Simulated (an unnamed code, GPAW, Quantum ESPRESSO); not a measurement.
# Monolayer H-NiS2: surface electronic structure, part 6 of 7

Wanted: the bands by layer, the work function or ionisation potential, and valence spectra of monolayer H-NiS2.

unnamed code, Quantum ESPRESSO 7.5 and GPAW 26.7.0; DFT, PBEsol, plane-wave PAW, default files, scalar-relativistic (the session's first sound run).

So far, work function, upper face (eV): 3.96 in steps 3, 4 and 6.

## (8) Quantum ESPRESSO: bands

Level of this step: DFT, PBEsol, plane waves, ultrasoft GBRV pseudopotentials, scalar-relativistic (Quantum ESPRESSO).

The bands are solved at chosen points on the fixed potential, and their plane-wave coefficients give each state's share by layer.

The input, bands.in:

```
&control
  calculation = 'bands'
  prefix = 'pes'
  outdir = './tmp'
  pseudo_dir = './pp'
  verbosity = 'high'
/
&system
  ibrav = 0
  nat = 3
  ntyp = 2
  ecutwfc = 40.0
  ecutrho = 200.0
  occupations = 'smearing'
  nbnd = 24
  smearing = 'fd'
  degauss = 0.00367
  nspin = 2
  starting_magnetization(2) = 0.056
/
&electrons
  conv_thr = 3e-09
  mixing_beta = 0.3
  electron_maxstep = 120
  mixing_mode = 'local-TF'
  diago_full_acc = .true.
/
ATOMIC_SPECIES
S 32.0600 s_pbesol_v1.4.uspp.F.UPF
Ni 58.6934 ni_pbesol_v1.4.uspp.F.UPF
CELL_PARAMETERS angstrom
 3.417458753 -0.000000000 0.000000000
 -1.708729377 2.959606096 0.000000000
 0.000000000 0.000000000 17.143441105
ATOMIC_POSITIONS crystal
S 0.666666667 0.333333333 0.562997675
Ni 0.333333333 0.666666667 0.500000000
S 0.666666667 0.333333333 0.437002325
K_POINTS crystal
48
 0.33333333 0.33333333 0.00000000 1
 0.31666667 0.31666667 0.00000000 1
 0.30000000 0.30000000 0.00000000 1
 0.28333333 0.28333333 0.00000000 1
 0.26666667 0.26666667 0.00000000 1
 0.25000000 0.25000000 0.00000000 1
 ! [... 40 more points ...]
 0.36666667 0.26666667 0.00000000 1
 0.35000000 0.30000000 0.00000000 1
```

Run with:

```console
$ OMP_NUM_THREADS=1 mpirun -n 8 pw.x -nk 8 -in bands.in > bands.out
```

Output:

```text
[banner, memory and clock lines left out]
Program PWSCF v.7.5 starts

          URL

     Atomic positions and unit cell read from directory:
     ./tmp/pes.save/

     Message from routine setup:
     using ibrav=0 with symmetry is DISCOURAGED, use correct ibrav instead

     G-vector sticks info

     bravais-lattice index     =            0
     lattice parameter (alat)  =       6.4581  a.u.
     unit-cell volume          =    1170.1238 (a.u.)^3
     number of atoms/cell      =            3
     number of atomic types    =            2
     number of electrons       =        30.00
     number of Kohn-Sham states=           24
     kinetic-energy cutoff     =      40.0000  Ry
     charge density cutoff     =     200.0000  Ry
     Exchange-correlation= SLA  PW   PSX  PSC
                           (   1   4  10   8   0   0   0)

     celldm(1)=   6.458061  celldm(2)=   0.000000  celldm(3)=   0.000000
     celldm(4)=   0.000000  celldm(5)=   0.000000  celldm(6)=   0.000000

     crystal axes: (cart. coord. in units of alat)
               a(1) = (   1.000000  -0.000000   0.000000 )
               a(2) = (  -0.500000   0.866025   0.000000 )
               a(3) = (   0.000000   0.000000   5.016430 )

     reciprocal axes: (cart. coord. in units 2 pi/alat)
               b(1) = (  1.000000  0.577350 -0.000000 )
               b(2) = (  0.000000  1.154701 -0.000000 )
               b(3) = ( -0.000000 -0.000000  0.199345 )

     PseudoPot. # 1 for S  read from file:
     ./pp/s_pbesol_v1.4.uspp.F.UPF
     Pseudo is Ultrasoft + core correction, Zval =  6.0
     Generated by new atomic code, or converted to UPF format
     Using radial grid of  907 points,  6 beta functions with:
                l(1) =   0
                l(2) =   0
                l(3) =   1
                l(4) =   1
                l(5) =   2
                l(6) =   2
     Q(r) pseudized with  8 coefficients,  rinner =    1.300   1.300   1.300
                                                       1.300   1.300

     PseudoPot. # 2 for Ni read from file:
     ./pp/ni_pbesol_v1.4.uspp.F.UPF
     Pseudo is Ultrasoft + core correction, Zval = 18.0
     Generated by new atomic code, or converted to UPF format
     Using radial grid of  865 points,  6 beta functions with:
                l(1) =   0
                l(2) =   0
                l(3) =   1
                l(4) =   1
                l(5) =   2
                l(6) =   2
     Q(r) pseudized with 10 coefficients,  rinner =    0.980   0.980   0.980
                                                       0.980   0.980

     atomic species   valence    mass     pseudopotential
     S                 6.00    32.06000     S ( 1.00)
     Ni               18.00    58.69340     Ni( 1.00)

     Starting magnetic structure
     atomic species   magnetization
     S               0.000
     Ni              0.056

     12 Sym. Ops. (no inversion) found

                                    s                        frac. trans.

      isym =  1     identity

 cryst.   s( 1) = (     1          0          0      )
                  (     0          1          0      )
                  (     0          0          1      )

 cart.    s( 1) = (  1.0000000  0.0000000  0.0000000 )
                  (  0.0000000  1.0000000  0.0000000 )
                  (  0.0000000  0.0000000  1.0000000 )

      isym =  2     180 deg rotation - cart. axis [0,1,0]

 cryst.   s( 2) = (    -1          0          0      )
                  (     1          1          0      )
                  (     0          0         -1      )

 cart.    s( 2) = ( -1.0000000 -0.0000000  0.0000000 )
                  (  0.0000000  1.0000000  0.0000000 )
                  (  0.0000000  0.0000000 -1.0000000 )

      isym =  3     120 deg rotation - cryst. axis [0,0,1]

 cryst.   s( 3) = (     0          1          0      )
                  (    -1         -1          0      )
                  (     0          0          1      )

 cart.    s( 3) = ( -0.5000000 -0.8660254  0.0000000 )
                  (  0.8660254 -0.5000000  0.0000000 )
                  (  0.0000000  0.0000000  1.0000000 )

      isym =  4     120 deg rotation - cryst. axis [0,0,-1]

 cryst.   s( 4) = (    -1         -1          0      )
                  (     1          0          0      )
                  (     0          0          1      )

 cart.    s( 4) = ( -0.5000000  0.8660254  0.0000000 )
                  ( -0.8660254 -0.5000000  0.0000000 )
                  (  0.0000000  0.0000000  1.0000000 )

      isym =  5     180 deg rotation - cryst. axis [1,-1,0]

 cryst.   s( 5) = (     0         -1          0      )
[...]
cart.    s( 5) = (  0.5000000 -0.8660254  0.0000000 )
[...]
isym =  6     180 deg rotation - cryst. axis [2,1,0]

 cryst.   s( 6) = (     1          1          0      )
[...]
cart.    s( 6) = (  0.5000000  0.8660254  0.0000000 )
[...]
isym =  7     inv. 180 deg rotation - cart. axis [0,0,1]

 cryst.   s( 7) = (     1          0          0      )
[...]
cart.    s( 7) = (  1.0000000  0.0000000  0.0000000 )
[...]
isym =  8     inv. 180 deg rotation - cart. axis [1,0,0]

 cryst.   s( 8) = (    -1          0          0      )
[...]
cart.    s( 8) = ( -1.0000000 -0.0000000  0.0000000 )
[...]
isym =  9     inv.  60 deg rotation - cryst. axis [0,0,1]

 cryst.   s( 9) = (    -1         -1          0      )
[...]
cart.    s( 9) = ( -0.5000000  0.8660254  0.0000000 )
[...]
isym = 10     inv.  60 deg rotation - cryst. axis [0,0,-1]

 cryst.   s(10) = (     0          1          0      )
[...]
cart.    s(10) = ( -0.5000000 -0.8660254  0.0000000 )
[...]
isym = 11     inv. 180 deg rotation - cryst. axis [0,1,0]

 cryst.   s(11) = (     1          1          0      )
                  (     0         -1          0      )
                  (     0          0          1      )

 cart.    s(11) = (  0.5000000  0.8660254  0.0000000 )
                  (  0.8660254 -0.5000000  0.0000000 )
                  (  0.0000000  0.0000000  1.0000000 )

      isym = 12     inv. 180 deg rotation - cryst. axis [1,1,0]

 cryst.   s(12) = (     0         -1          0      )
                  (    -1          0          0      )
                  (     0          0          1      )

 cart.    s(12) = (  0.5000000 -0.8660254  0.0000000 )
                  ( -0.8660254 -0.5000000  0.0000000 )
                  (  0.0000000  0.0000000  1.0000000 )

   Cartesian axes

[...]
cart. coord. in units 2pi/alat
        k(    1) = (   0.3333333   0.5773503   0.0000000), wk =   0.0208333
        k(    2) = (   0.3166667   0.5484828   0.0000000), wk =   0.0208333
        k(    3) = (   0.3000000   0.5196152   0.0000000), wk =   0.0208333
        k(    4) = (   0.2833333   0.4907477   0.0000000), wk =   0.0208333
        k(    5) = (   0.2666667   0.4618802   0.0000000), wk =   0.0208333
        k(    6) = (   0.2500000   0.4330127   0.0000000), wk =   0.0208333
        k(    7) = (   0.2333333   0.4041452   0.0000000), wk =   0.0208333
        k(    8) = (   0.2166667   0.3752777   0.0000000), wk =   0.0208333
        k(    9) = (   0.2000000   0.3464102   0.0000000), wk =   0.0208333
        k(   10) = (   0.1833333   0.3175426   0.0000000), wk =   0.0208333
        k(   11) = (   0.1666667   0.2886751   0.0000000), wk =   0.0208333
        k(   12) = (   0.1500000   0.2598076   0.0000000), wk =   0.0208333
        k(   13) = (   0.1333333   0.2309401   0.0000000), wk =   0.0208333
        k(   14) = (   0.1166667   0.2020726   0.0000000), wk =   0.0208333
        k(   15) = (   0.1000000   0.1732051   0.0000000), wk =   0.0208333
        k(   16) = (   0.0833333   0.1443376   0.0000000), wk =   0.0208333
[...]
cryst. coord.
[...]
k(   41) = (   0.4666667   0.0666667   0.0000000), wk =   0.0208333
        k(   42) = (   0.4500000   0.1000000   0.0000000), wk =   0.0208333
        k(   43) = (   0.4333333   0.1333333   0.0000000), wk =   0.0208333
        k(   44) = (   0.4166667   0.1666667   0.0000000), wk =   0.0208333
        k(   45) = (   0.4000000   0.2000000   0.0000000), wk =   0.0208333
        k(   46) = (   0.3833333   0.2333333   0.0000000), wk =   0.0208333
        k(   47) = (   0.3666667   0.2666667   0.0000000), wk =   0.0208333
        k(   48) = (   0.3500000   0.3000000   0.0000000), wk =   0.0208333

     Dense  grid:    56035 G-vectors     FFT dimensions: (  30,  30, 150)

     Smooth grid:    39893 G-vectors     FFT dimensions: (  25,  25, 135)

     Check: negative core charge=   -0.000004
     Generating pointlists ...
     new r_m :   0.2607 (alat units)  1.6837 (a.u.) for type    1
     new r_m :   0.2715 (alat units)  1.7534 (a.u.) for type    2

     The potential is recalculated from file :
     ./tmp/pes.save/charge-density

     negative rho (up, down):  4.320E-04 4.320E-04
     Starting wfcs are   21 randomized atomic wfcs +    3 random wfcs

     Band Structure Calculation
     Davidson diagonalization with overlap

     Computing kpt #:     1  of    12 on this pool

     Computing kpt #:     2  of    12 on this pool

     Computing kpt #:     3  of    12 on this pool

     Computing kpt #:     4  of    12 on this pool

     Computing kpt #:     5  of    12 on this pool

     Computing kpt #:     6  of    12 on this pool

     Computing kpt #:     7  of    12 on this pool

     Computing kpt #:     8  of    12 on this pool

     Computing kpt #:     9  of    12 on this pool

     Computing kpt #:    10  of    12 on this pool

     Computing kpt #:    11  of    12 on this pool

     Computing kpt #:    12  of    12 on this pool

     ethr =  1.00E-11,  avg # of iterations = 67.3

     End of band structure calculation

 ------ SPIN UP ------------

          k = 0.3333 0.5774 0.0000 (  4968 PWs)   bands (ev):

  -103.7216 -64.6519 -64.1113 -64.1105 -16.1665 -12.1128  -7.1456  -6.6579
    -5.6357  -5.4544  -3.8858  -2.8115  -2.7744  -2.5428  -1.4889  -0.0374
     1.9895   5.1922   5.8694   7.7204   8.1553   8.4048   8.4285   8.6257

          k = 0.3167 0.5485 0.0000 (  4984 PWs)   bands (ev):

  -103.7216 -64.6519 -64.1114 -64.1104 -16.1717 -12.1174  -7.2008  -6.5834
    -5.6389  -5.4454  -3.8967  -2.8303  -2.7478  -2.5260  -1.4897  -0.0288
     1.9824   5.1596   5.9269   7.6187   8.0170   8.3005   8.4539   8.5566

          k = 0.3000 0.5196 0.0000 (  4986 PWs)   bands (ev):

  -103.7217 -64.6520 -64.1114 -64.1103 -16.1883 -12.1322  -7.3006  -6.4251
    -5.6500  -5.4168  -3.9245  -2.8541  -2.6978  -2.4780  -1.4895  -0.0055
     1.9592   5.0930   6.0664   7.4273   7.7279   7.9376   8.3570   8.5014

          k = 0.2833 0.4907 0.0000 (  4982 PWs)   bands (ev):

  -103.7217 -64.6520 -64.1115 -64.1101 -16.2177 -12.1581  -7.3874  -6.2430
    -5.6701  -5.3672  -3.9607  -2.8695  -2.6349  -2.4054  -1.4856   0.0289
     1.9175   5.0275   6.2427   7.2261   7.3954   7.5167   8.0760   8.4741

          k = 0.2667 0.4619 0.0000 (  4988 PWs)   bands (ev):

  -103.7217 -64.6520 -64.1115 -64.1099 -16.2603 -12.1954  -7.4431  -6.0626
    -5.6972  -5.2961  -3.9974  -2.8719  -2.5592  -2.3148  -1.4752   0.0706
     1.8557   4.9755   6.4146   6.9991   7.0535   7.1703   7.7434   8.1678

          k = 0.2500 0.4330 0.0000 (  4967 PWs)   bands (ev):

  -103.7217 -64.6520 -64.1113 -64.1096 -16.3160 -12.2437  -7.4623  -5.9109
[...]
k = 0.2333 0.4041 0.0000 (  4983 PWs)   bands (ev):

[...]
k = 0.2167 0.3753 0.0000 (  4987 PWs)   bands (ev):

[...]
k = 0.2000 0.3464 0.0000 (  4983 PWs)   bands (ev):

[...]
k = 0.1833 0.3175 0.0000 (  5017 PWs)   bands (ev):

[...]
k = 0.1667 0.2887 0.0000 (  5011 PWs)   bands (ev):

[...]
k = 0.1500 0.2598 0.0000 (  5029 PWs)   bands (ev):

[...]
k = 0.1333 0.2309 0.0000 (  5037 PWs)   bands (ev):

[...]
k = 0.1167 0.2021 0.0000 (  5031 PWs)   bands (ev):

[...]
k = 0.1000 0.1732 0.0000 (  5041 PWs)   bands (ev):

[...]
k = 0.0833 0.1443 0.0000 (  5053 PWs)   bands (ev):

[...]
------ SPIN DOWN ----------

[...]
k = 0.4667 0.3464 0.0000 (  4968 PWs)   bands (ev):

[...]
k = 0.4500 0.3753 0.0000 (  4974 PWs)   bands (ev):

[...]
k = 0.4333 0.4041 0.0000 (  4978 PWs)   bands (ev):

[...]
k = 0.4167 0.4330 0.0000 (  4976 PWs)   bands (ev):

[...]
k = 0.4000 0.4619 0.0000 (  4986 PWs)   bands (ev):

[...]
k = 0.3833 0.4907 0.0000 (  4996 PWs)   bands (ev):

[...]
-5.6378  -5.3870  -3.9922  -2.8438  -2.6748  -2.4085  -1.5092   0.0625
     1.9458   4.9556   6.2362   6.6549   7.7285   8.0889   8.0935   8.4240

          k = 0.3667 0.5196 0.0000 (  4992 PWs)   bands (ev):

  -103.7216 -64.6520 -64.1115 -64.1102 -16.1831 -12.1279  -7.3366  -6.3983
    -5.6413  -5.4228  -3.9348  -2.8415  -2.7144  -2.4781  -1.4965   0.0046
     1.9678   5.0650   6.0861   7.1271   7.8956   8.2318   8.3035   8.5863

          k = 0.3500 0.5485 0.0000 (  4986 PWs)   bands (ev):

  -103.7216 -64.6519 -64.1114 -64.1104 -16.1710 -12.1169  -7.2073  -6.5780
    -5.6379  -5.4461  -3.8980  -2.8272  -2.7514  -2.5259  -1.4906  -0.0276
     1.9835   5.1550   5.9308   7.5573   8.0590   8.3617   8.4045   8.6342

     XML data file, pseudopotentials, collected wavefunctions

```

Hardware: 8 MPI ranks of Arm Neoverse V2, shared host.

A(k,E), total, spin up over k along the path and E. Zero: Fermi level.

Values in eV⁻¹, 12 rows by 16 columns, each cell a mean:
```
0.03 0.02 0.02 0.01 0.41 1.70 1.25 1.59 1.25 0.09 0.11 0.25 0.34 0.04 0.02 0.03
0.87 0.60 0.11 0.04 0.04 0.15 0.88 0.44 0.06 0.04 0.06 0.18 0.50 0.62 0.80 0.88
0.16 0.43 0.93 0.89 0.24 0.12 0.15 0.13 0.12 0.41 1.03 1.01 0.73 0.46 0.23 0.15
0.76 0.90 0.97 1.09 1.80 2.53 3.98 3.28 2.04 1.63 0.98 0.86 0.84 0.94 0.92 0.77
0.32 0.20 0.18 0.50 2.24 2.40 0.97 1.68 2.73 1.21 0.20 0.09 0.08 0.09 0.15 0.31
1.02 1.09 1.80 2.52 0.93 0.69 0.85 0.81 0.54 1.89 2.75 2.08 1.40 1.21 1.07 1.02
2.74 2.68 2.07 1.09 0.91 0.47 0.26 0.32 0.75 1.01 1.12 1.87 2.54 2.69 2.75 2.75
0.90 0.60 0.35 0.38 0.90 1.70 1.81 1.80 1.33 0.39 0.19 0.19 0.18 0.22 0.44 0.88
0.46 0.77 1.31 1.71 1.19 0.38 0.24 0.28 0.76 1.72 1.96 1.68 1.48 1.15 0.90 0.48
1.90 1.98 1.83 1.11 1.13 1.76 1.87 1.87 1.37 1.05 1.10 1.67 2.09 2.42 2.12 1.90
1.10 1.01 0.78 1.06 1.39 0.65 0.33 0.42 1.17 1.21 0.94 0.68 0.47 0.47 0.87 1.10
1.05 0.96 0.97 0.91 0.51 0.64 0.80 0.74 0.50 0.78 0.95 0.45 0.13 0.21 0.85 1.04
```
Columns: k along the path (Å⁻¹) from 0 to 2.9; rows upwards: E (eV) from -7.7 to 3.7.

Peaks of A(k,E) at the labelled points: for each region the eleven nearest the zero at most, each over 6 % of that point's highest, and the highest may be left out; weight and spread sum the levels within three half widths or 0.3 eV, so near peaks share levels. Peaks of the spectral function, the first 40 of 81 rows:

```csv
point,weight on,E (eV),A (1/eV),weight near the peak,rms spread of levels (eV)
K,total,-7.12,8.218,2,0
K,total,-6.64,8.169,2,0
K,total,-5.6,9.384,4,0.091
K,total,-5.44,9.324,4,0.091
K,total,-3.86,8.13,2,0
K,total,-2.76,15.92,6,0.119
K,total,-2.52,9.581,6,0.119
K,total,-1.46,8.106,2,0
K,total,-0.02,7.907,2,0
K,total,2.02,7.972,2,0
K,top,-7.12,0.353,0.085,0
K,top,-6.64,0.357,0.085,0
K,top,-5.6,1.867,0.564,0.072
K,top,-3.86,0.796,0.198,0
K,top,-2.52,0.913,0.265,0.085
K,top,-1.46,0.171,0.04,0
K,top,-0.02,0.922,0.234,0
K,top,2.02,1.66,0.417,0
K,middle,-7.12,7.022,1.712,0
K,middle,-6.64,6.968,1.712,0
K,middle,-5.6,4.46,2.454,0.085
K,middle,-5.42,7.035,2.454,0.085
K,middle,-3.86,5.642,1.382,0
K,middle,-2.76,15.18,5.325,0.113
K,middle,-2.52,7.345,5.325,0.113
K,middle,-1.46,7.694,1.904,0
K,middle,-0.02,5.304,1.339,0
K,middle,2.02,4.386,1.099,0
Γ,total,-6.9,7.93,2,0
Γ,total,-5.44,15.81,4,0
Γ,total,-3.66,15.97,4,0
Γ,total,-1.9,8.001,2,0
Γ,total,-0.1,10.31,6,0.107
Γ,total,0.12,18.89,10,0.158
Γ,total,0.32,18.5,8,0.099
Γ,total,2.56,8.13,2,0
Γ,total,3.3,8.095,2,0
Γ,top,-6.9,1.691,0.429,0
Γ,top,-5.44,0.319,0.079,0
Γ,top,-3.66,0.381,0.095,0
```

Levels are drawn here with a half width of 0.08 eV, so heights of A(k,E) don't compare between steps with other widths.

(Continued in part 7 of 7.)

[Logs are printed without paths, hosts, clocks, repeated set-up lines and the standing remarks that a program may print on its own settings, such as how far it seeks lower states.]

[Hosts, paths, dates, database ids (printed as entryN), source tags and the programs' standing remarks are cut or masked in the printed files.]

[Maps of the electrostatic potential energy from the unnamed code leave out the sawtooth potential of an applied field or a dipole correction, so their vacuum need not be flat; work functions include it.]
